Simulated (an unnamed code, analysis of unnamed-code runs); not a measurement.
# SiO2 (P3_121): V_O (F centre), q = 0, part 2 of 2

How does the lattice of SiO2 (P3_121) respond to V_O (F centre) at charge 0, and which states lie at the filling edge? The model is a cell of 54 host atoms with 1 O taken out.

unnamed code; plane-wave PAW DFT, PBE; relaxation and single points of a defect supercell.

So far. Step 2 (Relaxation, PBE): Among the atoms that came to bonding distance: Si35–Si29 2.47 Å (from 3.12).

## (3) Levels and charges at this geometry

Level of this step: plane-wave PAW DFT, PBE; single point of a neutral defect supercell on the structure relaxed with PBE (unnamed code).

This run also reports how far each state near the gap is spread.

q0.point/input.yaml reads:

```yaml
crystal:
  checkpoint: "../q0.relax_smeared.run"
  host: checkpoint
basis:
  ecutwfc: 420
  xc_grid: 2
hamiltonian:
  xc: pbe
kpoints:
  mp_grid: { grid: [1, 1, 1] }
scf:
  occupations: { method: fermi_dirac, width: 0.01 }
  max_iter: 100
output:
  forces: true
  eigenvalues: true
  charged_corrections:
    epsilon: [2.43, 2.43, 2.45]
    static_epsilon: [4.56, 4.56, 4.79]
    defect_position: [0.480362, 0.373394, 0.559606]
  eigenstates: { localisation: true }
  populations: true
  band_densities: [{ bands: [v1, v1] }, { bands: [c1, c1] }]
  write_density: true
  write_potential: true
  volumetric_format: npy
checkpoint:
  read: "../q0.relax_smeared.run"
  write: "../q0.point.run"
  compress: false
  write_wavefunctions: false
  write_every: 100000
```

Command:

```sh
$ dft run input.yaml --threads 4 --pin off --max-ram 7536MiB --backend cpu --events-out ev --progress --plain --runs-dir out
```

Numbers of over 12 decimals in the logs are rounded to 6 here.

Output:

```text
[...]
crystal.checkpoint: the structure is that of <dir>, a `relax` run, at its step 8: its result, under pbe at a charge of 0 e; 53 atoms read, 0 with a starting moment; crystal.structure_sha256 for this input is
[...]
Crystal: 53 atoms, lattice volume = 721.734 Å³
Basis set: ecut = 420 eV, 14155 PW (Γ), exchange–correlation on 120×120×150 points (8 copies of the dense FFT grid, shifted against one another)
Bands: 194, of which v1, the nominal top of the filled ones, is band 141 counted from 1 (140 counted from 0)
Symmetry: 1 space group operations
[...]
k-points: 1
[...]
SCF iter   1: F=—  HF=-31363.151136 eV  |F-HF|=—  |Δ(HF+E_count)|=         —  Δρ=1.03e-6  dr2=4.64e-9  ethr=5.21e-12  ⟨swp⟩=5.0  Hψ=466  notcnv=0
[...]
SCF iter   2: F=-31363.151136 eV  HF=-31363.151136 eV  |F-HF|=1.10e-9  |Δ(HF+E_count)|=   1.12e-9  Δρ=5.04e-7  dr2=1.22e-9  ethr=1.64e-12  ⟨swp⟩=7.0  Hψ=964  notcnv=0
SCF 1 converged in 2 iterations: F = -31363.151136 eV  dr2 = 1.22e-9
[...]
SCF converged after 2 iterations
Free energy (F): -31363.151136 eV
[...]
Internal energy: -31363.151136 eV  (E = F + TS)
E sigma→0 (E₀):  -31363.151136 eV
Fermi energy:    5.023503 eV
[...]
--- Forces (eV/Å), atoms counted from 1 ---
  atom   1  Si    -0.00043865     0.00149255    -0.00180634
  atom   2  Si     0.00227028    -0.00026701     0.00030851
  [... 11 atoms left out ...]
  atom  14  O     -0.00133376    -0.00156584    -0.00233132
  [... 2 atoms left out ...]
  atom  17  O      0.00321434    -0.00142419    -0.00313064
  [... 1 atom left out ...]
  atom  19  O     -0.00351045    -0.00022921    -0.00204615
  [... 1 atom left out ...]
  atom  21  O     -0.00186571    -0.00006069    -0.00019422
  [... 7 atoms left out ...]
  atom  29  Si     0.00338815    -0.00115382    -0.00144903
  [... 5 atoms left out ...]
  atom  35  Si    -0.00111855     0.00287193     0.00295791
  [... 1 atom left out ...]
  atom  37  O     -0.00094403     0.00041938    -0.00200375
  atom  38  O     -0.00289800     0.00156989     0.00187705
  [... 2 atoms left out ...]
  atom  41  O      0.00056361     0.00368145     0.00417581
  [... 7 atoms left out ...]
  atom  49  O     -0.00140577     0.00109217     0.00192182
  [... 4 atoms left out ...]
  max |Σ_I F_I| component: 5.38e-6 eV/Å
--- Band table (eV) ---
[...]
--- Löwdin populations: 53 sites ---
  site symbol       q [e]
     0     Si      2.2071
     1     Si      2.2083
  [... 11 atoms left out ...]
    13      O      6.7904
  [... 2 atoms left out ...]
    16      O      6.7764
  [... 1 atom left out ...]
    18      O      6.7812
  [... 1 atom left out ...]
    20      O      6.7908
  [... 7 atoms left out ...]
    28     Si      2.6176
  [... 5 atoms left out ...]
    34     Si      2.6271
  [... 1 atom left out ...]
    36      O      6.7826
    37      O      6.7824
  [... 2 atoms left out ...]
    40      O      6.7765
  [... 7 atoms left out ...]
    48      O      6.7811
  [... 4 atoms left out ...]
  spilling = 0.013526 (of n_electrons = 282.000000)
--- Band densities, each state counted as filled ---
  window                                       electrons  max residual (eV)  cut levels
  bands: [v1, v1]                               2.000000             2.5e-9           0
  bands: [c1, c1]                               2.000000             1.6e-5           0
```

Run time: 1 s. Hardware: 4 threads of AMD EPYC 9R45, shared host; peak memory 0.77 GiB.

From eigenstates.tsv, first k-point; energies on the run's zero. The participation number counts the atoms that a state is spread over, of 53; bands count from 0.

```tsv
spin	band	energy (eV)	occupation	participation	largest share on	share
both	135	1.732	2.00	23.8	O12	0.08
both	136	1.733	2.00	25.4	O13	0.08
both	137	1.825	2.00	23.9	O47	0.08
both	138	1.898	2.00	24.2	O20	0.08
both	139	1.925	2.00	28.6	O51	0.06
both	140	2.309	2.00	8.9	Si35	0.20
both	141	7.738	0.00	50.0	O12	0.03
both	142	8.547	0.00	10.3	Si29	0.20
both	143	8.758	0.00	7.6	Si35	0.24
both	144	9.015	0.00	8.6	Si29	0.22
both	145	9.527	0.00	40.6	O39	0.05
```

Under PBE at the zone centre alone, the highest filled state is spread over 9 of 53 atoms, and the lowest empty one, 5.43 eV above it, is spread over 50 of 53 atoms.

Valence electrons by atom (Löwdin), nearest atoms first, with the excess over far atoms of the same element, which can also hold differences between inequivalent host sites (the log counts sites from 0):

```tsv
atom	distance from the centre (Å)	electrons	excess
Si29	1.25	2.618	0.408
Si35	1.37	2.627	0.418
O38	2.21	6.782	-0.006
O17	2.43	6.776	-0.012
O19	2.44	6.781	-0.007
O41	2.46	6.776	-0.012
O49	2.52	6.781	-0.007
O37	2.62	6.783	-0.005
```

Smooth density of the highest filled band in the bc plane at fractional x = 0.476, through the centre, with atoms of Si and O within 0.45 Å of it.

Ten steps, logarithmic in the rise over the least value, from '0' (0.00 Å⁻³) to '9' (0.27 Å⁻³), each cell a mean:
```
000000000000000000000000
000000000000000000000000
000000000000000000000000
000000000000000000000000
000000000000010000000000
000000000000011100000000
000000123210011110000000
000002456642311111000000
000024678973201222100000
000035799996133232100000
000025899985155311000000
000113688763034200000000
123673245431001000001100
246675012110000000002200
345332000000000000000000
122100000000000000000000
000000000000000000000000
000000000000000000000000
000000000000000000000000
000000000000000000000000
000000000000000000000000
000000000000000000000000
000000001000000000000000
000000000000000000000000
```
Columns run along b (8.7 Å), rows up along c (11.0 Å). Atoms in or near the plane, at fractional coordinates: Si at (0.51, 0.17), Si at (0.00, 0.34), O at (0.14, 0.44), O at (0.36, 0.06), Si at (0.47, 0.65), Si at (0.99, 0.84), O at (0.11, 0.94).

Smooth density of the lowest empty band in the bc plane at fractional x = 0.476, through the centre, with atoms of Si and O within 0.45 Å of it.

Ten steps, logarithmic in the rise over the least value, from '_' (0.00 × 1e-2 Å⁻³) to '@' (3.50 × 1e-2 Å⁻³), each cell a mean:
```
..++%%##==--++++------====++++======--::::--====
::##@@@@++::++++++++====++++++++==--..::::::==++
----**++::--++++++++==============::__::::::++++
==++==----========================--::..::==++==
++****++============--==================++****++
++++++++====----------================++++****++
========----::::..::--==++++++========++++++++==
====------::____::::::--++++====--======++++++==
======--::__..==++**==::--==--..::--====++++++==
======--::__--++####**--__..__..__::--==++++++==
====----::__--++****++--______..__::============
--::......__..--==--::__........::--==----======
::--**++____..______....::----====--::......--==
::++@@@@++__::::::::::--==========--..::--::::==
--::**##==..----------============--__::--::--++
--====------================++++====::..::--++==
++****++++==================++++==========++**++
++****++++++++++++++====++++++++++======++++++++
====++++++++++++++****++++****++========++++++==
====++++++++====++++**++==++++==----====++++++==
++++++++++++==::::----======--..::..--==++++++++
++++++++++++::++%%%%++--++==..--==..--==++++++++
++====++++++::**@@@@**::====::......--++++++++++
--::::::--++==::++++--::======------======++++==
```
Columns run along b (8.7 Å), rows up along c (11.0 Å). Atoms in or near the plane, at fractional coordinates: Si at (0.51, 0.17), Si at (0.00, 0.34), O at (0.14, 0.44), O at (0.36, 0.06), Si at (0.47, 0.65), Si at (0.99, 0.84), O at (0.11, 0.94).

Electrostatic potential energy in the bc plane at fractional x = 0.476, through the centre, with atoms of Si and O within 0.45 Å of it. With pseudopotentials it is smooth inside the atoms' cores, unlike the true potential.

Ten even steps from '0' (-49 eV) to '9' (10 eV), each cell a mean:
```
952258889999999999999999
730158999999999999988887
354589999999999999966742
037999999999999999998510
048999999999999999998620
678999999998999999999865
999999998755689999999999
999999998400168999999999
999999997300058999999999
999998888632476699999999
999987788888886699999999
999877678999999999999999
984237788999999999999999
762027999999999999965787
145469999999999999975652
016899999999999999998720
037899999999999999999741
678999999988889999999876
999999999863247999999999
999999999730015899999999
999999998740016779999999
999999962245567558999999
999988841048899889999999
998887775589999999999999
```
Columns run along b (8.7 Å; values clipped at the 3rd and 97th percentile), rows up along c (11.0 Å). Atoms in or near the plane, at fractional coordinates: Si at (0.51, 0.17), Si at (0.00, 0.34), O at (0.14, 0.44), O at (0.36, 0.06), Si at (0.47, 0.65), Si at (0.99, 0.84), O at (0.11, 0.94).

From the caveats of place-levels on the PBE run of this state at the zone centre alone, each cut to its opening words:

- charge 0: its only k-point is the zone centre, where a defect's energies can be off by tenths of an eV or more
- charge 0: its displacements don't fall off away from the defect: farther atoms stand 0.099 Å off the host's places

## (4) Summary of results

| Quantity | Value |
| --- | --- |
| charge | 0 |
| total moment | none, the run has no spin polarisation |
| energy gained in the first finished relaxation of this state as set up | 2.46 eV, from the randomly displaced start |
| largest displacement from the ideal sites | 0.53 Å |
| atoms nearest to the centre | Si 1.25, Si 1.37, O 2.21, O 2.43, O 2.44, O 2.46, O 2.52 Å |
| highest filled state at the first k-point | spread over 9 of 53 atoms |
| lowest empty state at the first k-point | 5.43 eV above it, spread over 50 of 53 atoms |

At charge 0 the cell relaxes by 2.46 eV from its start (a figure that depends in part on that start) in its first finished relaxation; after the last one (PBE) atoms stand up to 0.53 Å from the ideal sites; at the first k-point the highest filled state is spread over 9 of 53 atoms and the lowest empty one lies 5.43 eV above it. place-levels (PBE) holds charge 0 at 0 μB. The energy fell by 2.463 eV from the randomly displaced start; against the sites as typed, O38 ends farthest off, by 0.53 Å, once the mean shift is taken out. What this leaves open: sampling at the zone centre alone can move energies of charged and open-shell states by tenths of an eV or more in cells of this size; the images are only 8.7 Å apart; PBE makes the gap too small and tends to spread out bound carriers.

[Logs are printed without paths, hosts, clocks, repeated set-up lines and the standing remarks that a program may print on its own settings, such as how far it seeks lower states.]

[Hosts, paths, dates, database ids (printed as entryN), source tags and the programs' standing remarks are cut or masked in the printed files.]

[A defect's name tells the site on which it was built; relaxed atoms can leave that site.]

[For some hosts the program warned that the k-mesh of the response run may be too coarse for force constants and the static dielectric constant; such warnings are not shown here.]
